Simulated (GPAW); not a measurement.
# Se K ELNES/XANES of Se (P2_12_12) from DFT, part 2 of 2

What does one-electron theory with a core hole give for the Se K edge of Se (P2_12_12)?

GPAW 26.7.0; X-ray absorption from dipole matrix elements to empty bands, plane-wave PAW LDA.

So far. Step 2 (Ground state of the crystal): The mesh shows no gap, so the system is treated as a metal and the core electron is put at the Fermi level (neutral cell).

This is not the structure that Se takes at ambient pressure and room temperature (space group No. 152 or space group No. 154); it is a model or a phase of other conditions.

## Step 4: Spectrum with XCH, Se atom 1

The holes are 5.5 Å apart. In GPAW the data set carries the hole's charge, so charge=0 means a charged cell and charge=-1 a neutral one. The excited electron is kept in the cell, where it fills the lowest empty states and screens the hole. After the field has converged, empty bands are computed with the density fixed and the dipole matrix elements are summed.

The absorber has 1 Se at 2.31 Å and 2 Se at 2.74 Å (distorted T-shaped, site symmetry 1).

Input file xas.py:

```python
import numpy as np
from ase import Atoms
from ase.parallel import parprint, paropen
from gpaw import GPAW, PW, FermiDirac, Mixer, MixerDif, setup_paths
from gpaw.test import gen
setup_paths.insert(0, '.')
gen('Se', name='fch1s', xcname='LDA', corehole=(1, 0, 1), write_xml=True)
from gpaw.mpi import world
world.barrier()

atoms = Atoms('Se8',
    cell=[[0, 0, 5.48040399],
     [4.8681584, 0, 2.740202],
     [0, 7.90932954, 0]],
    scaled_positions=[[0.2810415, 0.1740806, 0.09895419],
     [0.7810415, 0.1740806, 0.09895419],
     [0.9689585, 0.3259194, 0.59895419],
     [0.4689585, 0.3259194, 0.59895419],
     [0.9551221, 0.8259194, 0.90104581],
     [0.4551221, 0.8259194, 0.90104581],
     [0.7948779, 0.6740806, 0.40104581],
     [0.2948779, 0.6740806, 0.40104581]],
    pbc=True)
atoms.calc = calc = GPAW(legacy_gpaw=True, mode=PW(430, force_complex_dtype=True), xc='LDA', setups={0: 'fch1s'},
    kpts={'size': (4, 4, 3), 'gamma': True}, occupations=FermiDirac(0.1),
    charge=-1, mixer=Mixer(0.1, 5, 50), maxiter=150,
    convergence={'density': 0.0001, 'eigenstates': 1e-6}, txt='scf.txt')
energy = atoms.get_potential_energy() + calc.get_reference_energy()
ef = calc.get_fermi_level()
out = dict(energy=energy, fermi=ef, forces=atoms.get_forces().tolist())
parprint(f'all-electron energy {energy:.4f} eV, Fermi level {ef:.4f} eV')
ev = np.array([[calc.get_eigenvalues(k, s) for k in range(len(calc.get_ibz_k_points()))] for s in range(calc.get_number_of_spins())])
out['homo'], out['lumo'], out['counts'] = ev[ev < ef].max(), ev[ev > ef].min(), sorted(set((ev < ef).sum((0, 2)).tolist()))
out['filled'] = (ev[:, 0] < ef).sum(1).tolist()

from ase.units import Ha
from gpaw.xas import dipole_matrix_elements
nb = int(calc.get_number_of_electrons() / 2) + 128
top, nb = nb, nb + 8 + nb // 12
nscf = calc.fixed_density(kpts={'size': (4, 4, 3), 'gamma': True}, nbands=nb,
    convergence={'bands': top, 'eigenstates': 5e-3}, maxiter=60, txt='nscf.txt')
cell = atoms.cell.array
ops = [cell.T @ U.T @ np.linalg.inv(cell.T) for U in nscf.wfs.kd.symmetry.op_scc]
E = np.arange(-6, 34, 0.1)
fwhm = np.interp(E, [4, 25], [2.33, 3.5])
Y, X, zero, highest = 0, 0, 1e9, 1e9
for spin in range(nscf.get_number_of_spins()):
    wfs = nscf.wfs
    mine = wfs.bd.get_slice()  # this rank's bands
    A = dipole_matrix_elements(wfs.setups[0])
    eps = np.zeros((wfs.kd.nibzkpts, nb))
    d = np.zeros((3, A.shape[1], wfs.kd.nibzkpts, nb), complex)
    for kpt in wfs.kpt_u:
        if kpt.s == spin and 0 in kpt.P_ani:
            eps[kpt.k, mine] = kpt.eps_n * Ha
            d[:, :, kpt.k, mine] = (kpt.weight * wfs.nspins / 2) ** 0.5 * np.inner(A, kpt.P_ani[0])
    world.sum(eps)
    world.sum(d)
    T = np.einsum('amkn,bmkn->abkn', d, d.conj()).real
    T = sum(np.einsum('ai,ijkn,bj->abkn', R, T, R) for R in ops) / len(ops)
    empty = eps > ef
    zero, highest = min(zero, eps[empty].min()), min(highest, eps[:, top - 1].min())
    lines = [(eps, T, empty)] if spin == 0 else lines + [(eps, T, empty)]
for eps, T, empty in lines:
    f = np.einsum('aakn->akn', T).reshape(3, -1)
    x = eps.ravel() - zero
    w = np.interp(x, E, fwhm) / 2.35482
    g = np.exp(-0.5 * ((E[:, None] - x) / w) ** 2) / (w * (2 * np.pi) ** 0.5)
    Y = Y + (f * empty.ravel()) @ g.T
    X = X + (f * ~empty.ravel()) @ g.T
out.update(E=E.round(2).tolist(), xas=Y.tolist(), xes=X.tolist(), zero=zero, valid=highest - zero, nk=len(eps), nb=nb)
for i in range(0, len(E), 10):
    parprint(f'{E[i]:7.2f}', *(f'{v:10.3e}' for v in Y[:, i]))
import json
with paropen('out.json', 'w') as f:
    json.dump(out, f)
```

The run is started by

```bash
> OMP_NUM_THREADS=1 mpirun -n 4 gpaw python xas.py
```

Numbers of over 12 decimals in the logs are rounded to 6 here.

What it wrote:

```text
Input parameters:
  charge: -1
  convergence: {density: 0.0001,
                eigenstates: 1e-06}
  kpts: {gamma: True,
         size: (4, 4, 3)}
  maxiter: 150
  mixer: {backend: pulay,
          beta: 0.1,
          method: separate,
          nmaxold: 5,
          weight: 50}
  mode: {ecut: 430.0,
         force_complex_dtype: True,
         name: pw}
  occupations: {fixmagmom: False,
                name: fermi-dirac,
                width: 0.1}
  setups: {0: fch1s}

Initialize ...

[... PAW data sets ...]

Reference energy: -515456.206573  # eV

Spin-paired calculation

[... convergence settings ...]
Symmetries present (total): 1
  [... symmetry matrices ...]

48 k-points: 4 x 4 x 3 Monkhorst-Pack grid + [1/8,1/8,0.000000]
26 k-points in the irreducible part of the Brillouin zone
       k-points in crystal coordinates                weights
   0:     0.00000000    0.00000000    0.00000000          1/48
   1:     0.00000000    0.00000000    0.33333333          2/48
   2:     0.00000000    0.25000000   -0.33333333          2/48
   3:     0.00000000    0.25000000    0.00000000          2/48
   4:     0.00000000    0.25000000    0.33333333          2/48
   5:     0.00000000    0.50000000    0.00000000          1/48
   6:     0.00000000    0.50000000    0.33333333          2/48
   7:     0.25000000   -0.25000000   -0.33333333          2/48
   8:     0.25000000   -0.25000000    0.00000000          2/48
   9:     0.25000000   -0.25000000    0.33333333          2/48
          ...
  25:     0.50000000    0.50000000    0.33333333          2/48

Wave functions: Plane wave expansion
  Cutoff energy: 430.000 eV
  Number of coefficients (min, max): 4254, 4290
  Pulay-stress correction: 0.000000 eV/Ang^3 (de/decut=0.000000)
  Using FFTW library
  Wavefunction extrapolation:
    Improved wavefunction reuse through dual PAW basis

Occupation numbers: Fermi-Dirac:
  width: 0.1000  # eV

Eigensolver
   Davidson(niter=2)

Densities:
  Coarse grid: 27*27*40 grid
  Fine grid: 54*54*80 grid
  Total Charge: 0.000000

Density mixing:
  Method: separate
  Backend: pulay
  Linear mixing parameter: 0.1
  old densities: 5
  Width of damping distribution: 1.1
  Damping of long wavelength oscillations: 50

[... Hamiltonian set-up ...]
Number of atoms: 8
Number of atomic orbitals: 32
Number of bands in calculation: 32
Number of valence electrons: 49
Bands to converge: occupied

... initialized

Initializing position-dependent things.

Density initialized from atomic densities
Creating initial wave functions:
  32 bands from LCAO basis set

                   Se

           Se      Se
               Se

           Se
       Se      Se

       Se

Atomic positions and initial magnetic moments

Positions:
   0 Se     0.847452    0.782661    2.017237    ( 0.0000,  0.0000,  0.0000)
   1 Se     0.847452    0.782661    4.757439    ( 0.0000,  0.0000,  0.0000)
   2 Se     1.586627    4.737326    6.203369    ( 0.0000,  0.0000,  0.0000)
   3 Se     1.586627    4.737326    3.463167    ( 0.0000,  0.0000,  0.0000)
   4 Se     4.020706    7.126668    7.497641    ( 0.0000,  0.0000,  0.0000)
   5 Se     4.020706    7.126668    4.757439    ( 0.0000,  0.0000,  0.0000)
   6 Se     3.281531    3.172003    6.203369    ( 0.0000,  0.0000,  0.0000)
   7 Se     3.281531    3.172003    3.463167    ( 0.0000,  0.0000,  0.0000)

Unit cell:
           periodic     x           y           z      points  spacing
  1. axis:    yes    0.000000    0.000000    5.480404    27     0.1769
  2. axis:    yes    4.868158    0.000000    2.740202    27     0.1803
  3. axis:    yes    0.000000    7.909330    0.000000    40     0.1977

  Lengths:   5.480404   5.586383   7.909330
  Angles:   90.000000  90.000000  60.625594

Effective grid spacing dv^(1/3) = 0.1934

iter:   1   -48.645431
iter:   2   -42.911214   -1.46  -0.81
iter:   3   -42.144282   -2.17  -1.12
iter:   4   -41.782044   -2.44  -1.23
iter:   5   -41.667743   -2.68  -1.37
iter:   6   -41.636496   -3.08  -1.58
iter:   7   -41.618991   -3.39  -1.80
iter:   8   -41.612170c  -3.88  -2.11
iter:   9   -41.611763c  -4.56  -2.48
iter:  10   -41.611283c  -4.58  -2.58
iter:  11   -41.611204c  -5.08  -2.90
iter:  12   -41.611166c  -5.32  -3.03
iter:  13   -41.611174c  -5.78  -3.39
iter:  14   -41.611162c  -6.24c -3.63
iter:  15   -41.611142c  -6.60c -3.73
iter:  16   -41.611140c  -6.83c -3.90
iter:  17   -41.611143c  -7.28c -4.25c

Converged after 17 iterations.

Dipole moment: (-0.022821, -0.068398, 20.000931) |e|*Ang

Energy contributions relative to reference atoms: (reference = -515456.206573)

Kinetic:        +56.901261
Potential:      -57.745984
External:        +0.000000
XC:             -40.301035
Entropy (-ST):   -0.156570
Local:           -0.387100
SIC:             +0.000000
--------------------------
Free energy:    -41.689428
Extrapolated:   -41.611143

Showing only first 2 kpts
 Kpt  Band  Eigenvalues  Occupancy
  0    22      5.41197    0.00184
  0    23      5.55861    0.00042
  0    24      5.77374    0.00005
  0    25      6.21314    0.00000

  1    22      5.19913    0.01532
  1    23      5.34073    0.00374
  1    24      5.68383    0.00012
[...]
Fermi level: 4.71274

No gap
No difference between direct/indirect transitions

Forces in eV/Ang:
  0 Se    0.48561    0.31077   -0.00006
  1 Se   -0.01583    0.10509   -0.00256
  2 Se   -0.60391    0.65597    0.00774
  3 Se   -0.57458    0.66925    0.00645
  4 Se    0.24467    0.01007   -0.00472
  5 Se   -0.74935   -0.52615   -0.01248
  6 Se    0.61300   -0.62088    0.09607
  7 Se    0.60129   -0.60476   -0.09050
Scalar-relativistic atomic LDA calculation for Se (Selenium, Z=34)
Core hole in 1s state (1s occupation: 1.0)
600 radial gridpoints.
|------------------------------------------------|
|------------------------------------------------|
[... the atom generator's iteration count ...]

Energy contributions:
-------------------------
Kinetic:    +1992.176532
XC:           -74.936171
Potential:  -3877.301897
-------------------------
Total:      -1960.061536

state      eigenvalue         ekin         rmax
-----------------------------------------------
1s^1.0 :  -473.814066   594.491378        0.029
2s^2.0 :   -62.777713   119.273514        0.162
2p^6.0 :   -56.419235   117.661311        0.128
3s^2.0 :    -8.945456    28.579454        0.490
3p^6.0 :    -6.765340    26.386029        0.482
3d^10.0:    -2.900021    21.587394        0.429
4s^2.0 :    -1.105925     4.504829        1.414
4p^4.0 :    -0.649487     3.202895        1.619
-----------------------------------------------
(units: Bohr and Hartree)

Generating PAW setup
Kinetic energy of the core from tauc = 1992.701230
Cutoffs:
rc(s)=1.600
rc(p)=1.900
rc(d)=1.600
rc(vbar)=1.440
rc(comp)=1.600
rc(nct)=1.900

Kinetic energy of the core states: 1970.355293
Charge: 1.0
Core electrons: 27.0
Valence electrons: 6.0
Pseudo-core charge: 0.688517
Shape function alpha=3.906
Pseudo-electron charge 7.123653
state    eigenvalue         norm
--------------------------------
4s(2) :    -1.105925     1.147115
*s    :    -0.105925
4p(4) :    -0.649487     1.035227
*p    :     0.350513
*d    :     0.000000
--------------------------------

Diagonalizing with gridspacing h=0.050

state   all-electron     PAW
-------------------------------
4s:      -1.105925    -1.106630
4p:      -0.649487    -0.650084
*d:                   -0.134651
*f:                   -0.017877
-------------------------------
all-electron energy -515497.8177 eV, Fermi level 4.7127 eV
[...]
31.00  7.686e-08  7.775e-08  1.001e-07
  32.00  7.885e-08  8.022e-08  9.706e-08
  33.00  8.148e-08  8.223e-08  9.269e-08
```

Run time: 63 s. Hardware: 4 MPI ranks of Intel Xeon 6975P-C (Granite Rapids), shared host; peak memory 0.37 GiB.

The Se K spectrum, Se atom 1, excited-electron core hole (neutral cell) (energy from the lowest empty level; intensity scaled to a mean of 1 over the first 20 eV; polarised curves are means over the symmetry-equivalent atoms):

| E (eV) | isotropic | ε ∥ x | ε ∥ y | ε ∥ z |
| --- | --- | --- | --- | --- |
| -2.00 | 0.06 | 0.09 | 0.07 | 0.01 |
| -1.25 | 0.29 | 0.45 | 0.36 | 0.07 |
| -0.50 | 0.88 | 1.30 | 1.04 | 0.30 |
| 0.25 | 1.75 | 2.38 | 1.93 | 0.95 |
| 1.00 | 2.37 | 2.79 | 2.31 | 2.01 |
| 1.75 | 2.24 | 2.17 | 1.87 | 2.68 |
| 2.50 | 1.56 | 1.25 | 1.13 | 2.30 |
| 3.25 | 0.87 | 0.59 | 0.56 | 1.47 |
| 4.00 | 0.49 | 0.28 | 0.31 | 0.89 |
| 4.75 | 0.39 | 0.29 | 0.37 | 0.51 |
| 5.50 | 0.45 | 0.48 | 0.61 | 0.25 |
| 6.25 | 0.57 | 0.70 | 0.86 | 0.15 |
| 7.00 | 0.68 | 0.85 | 1.02 | 0.16 |
| 7.75 | 0.76 | 0.95 | 1.10 | 0.22 |
| 8.50 | 0.84 | 1.06 | 1.14 | 0.32 |
| 9.25 | 0.92 | 1.16 | 1.13 | 0.46 |
| 10.00 | 0.98 | 1.19 | 1.08 | 0.66 |
| 10.75 | 1.02 | 1.15 | 1.02 | 0.89 |
| 11.50 | 1.05 | 1.11 | 0.99 | 1.04 |
| 12.25 | 1.03 | 1.08 | 0.95 | 1.05 |
| 13.00 | 0.96 | 1.00 | 0.88 | 0.99 |
| 13.75 | 0.90 | 0.90 | 0.82 | 0.99 |
| 14.50 | 0.89 | 0.83 | 0.79 | 1.05 |
| 15.25 | 0.92 | 0.82 | 0.81 | 1.11 |
| 16.00 | 0.93 | 0.84 | 0.85 | 1.11 |
| 16.75 | 0.92 | 0.86 | 0.88 | 1.04 |
| 17.50 | 0.90 | 0.87 | 0.90 | 0.94 |
| 18.25 | 0.90 | 0.89 | 0.94 | 0.88 |
| 19.00 | 0.92 | 0.90 | 0.97 | 0.88 |
| 19.75 | 0.94 | 0.91 | 1.00 | 0.91 |
| 20.50 | 0.95 | 0.92 | 1.00 | 0.94 |
| 21.25 | 0.97 | 0.94 | 1.00 | 0.96 |
| 22.00 | 0.99 | 0.98 | 1.00 | 0.99 |
| 22.75 | 1.01 | 1.01 | 1.01 | 1.01 |
| 23.50 | 1.01 | 1.01 | 1.01 | 1.02 |
| 24.25 | 1.01 | 1.00 | 1.01 | 1.02 |
| 25.00 | 1.00 | 0.99 | 1.01 | 1.00 |
| 25.75 | 0.99 | 0.98 | 1.02 | 0.98 |
| 26.50 | 0.98 | 0.97 | 1.02 | 0.95 |
| 27.25 | 0.97 | 0.95 | 1.00 | 0.95 |
| 28.00 | 0.97 | 0.94 | 0.98 | 1.00 |
| 28.75 | 0.99 | 0.92 | 0.95 | 1.09 |
| 29.50 | 0.99 | 0.91 | 0.92 | 1.16 |
| 30.25 | 0.99 | 0.89 | 0.90 | 1.18 |
| 31.00 | 0.98 | 0.89 | 0.90 | 1.16 |
| 31.75 | 0.99 | 0.91 | 0.92 | 1.13 |

Main maxima below 30 eV (height): 1.2 eV (2.41) and 11.6 eV (1.05). A K edge sees empty p states on the absorber.

The energy difference (zero at 12671 eV) isn't read as a photon energy: for so heavy an absorber the terms left out (the hole's spin, the functional's error) amount to tens of eV or more.

## Step 5: What came out

```json
{
 "absorber and edge": "Se K, atom 1 of the ground-state input (counted from 1)",
 "surroundings": "1 Se at 2.31 Å and 2 Se at 2.74 Å (distorted T-shaped, site symmetry 1)",
 "highest intensity below 24 eV": "1.2 eV above the zero, height 2.41"
}
```

The Se K edge of atom 1, with 1 Se at 2.31 Å and 2 Se at 2.74 Å (distorted T-shaped, site symmetry 1), has its highest intensity of the first 24 eV at 1.2 eV above the zero, 2.4 times the mean level of the first 20 eV (Gaussian full width 2.33 eV up to 4 eV, rising linearly to 3.5 eV at 25 eV). At the Se K edge of atom 1 polarisation matters most near 0.2 eV, where the curves differ by 1.4 on this scale. 1 further run of this session is left out of this account as redundant. The script folds with a Gaussian, whereas the core hole's own line is a Lorentzian, so the onset is too steep and the first peak too high. The unit cell's mesh shows no gap over 0.35 eV. That is right for a metallic compound; for a small-gap or correlated insulator it would be the fault of the functional or of the assumed magnetic order, and the hole would be screened too well. The holes are only 5.5 Å apart, so the shape is probably not converged with cell size; no larger cell was run here. Lifetime broadening is put in by hand, and intensities beyond about 20 eV depend on it and on the partial waves. The structure is a computed Materials Project entry and may be a hypothetical form.

[Banner, clock and machine lines of the logs are left out without a mark of their own.]

[Logs are printed without paths, hosts, clocks, repeated set-up lines and the standing remarks that a program may print on its own settings, such as how far it seeks lower states.]

[Hosts, paths, dates, database ids (printed as entryN), source tags and the programs' standing remarks are cut or masked in the printed files.]

[Lists of maxima count a maximum above −3 eV only where it reaches 4 % of the highest in the window and stands out from its surroundings by 2 % of it (1.5 % where it reaches 55 %); shoulders and weaker maxima are passed over, and of the rest the first, up to two pre-edge ones and the few strongest are named.]
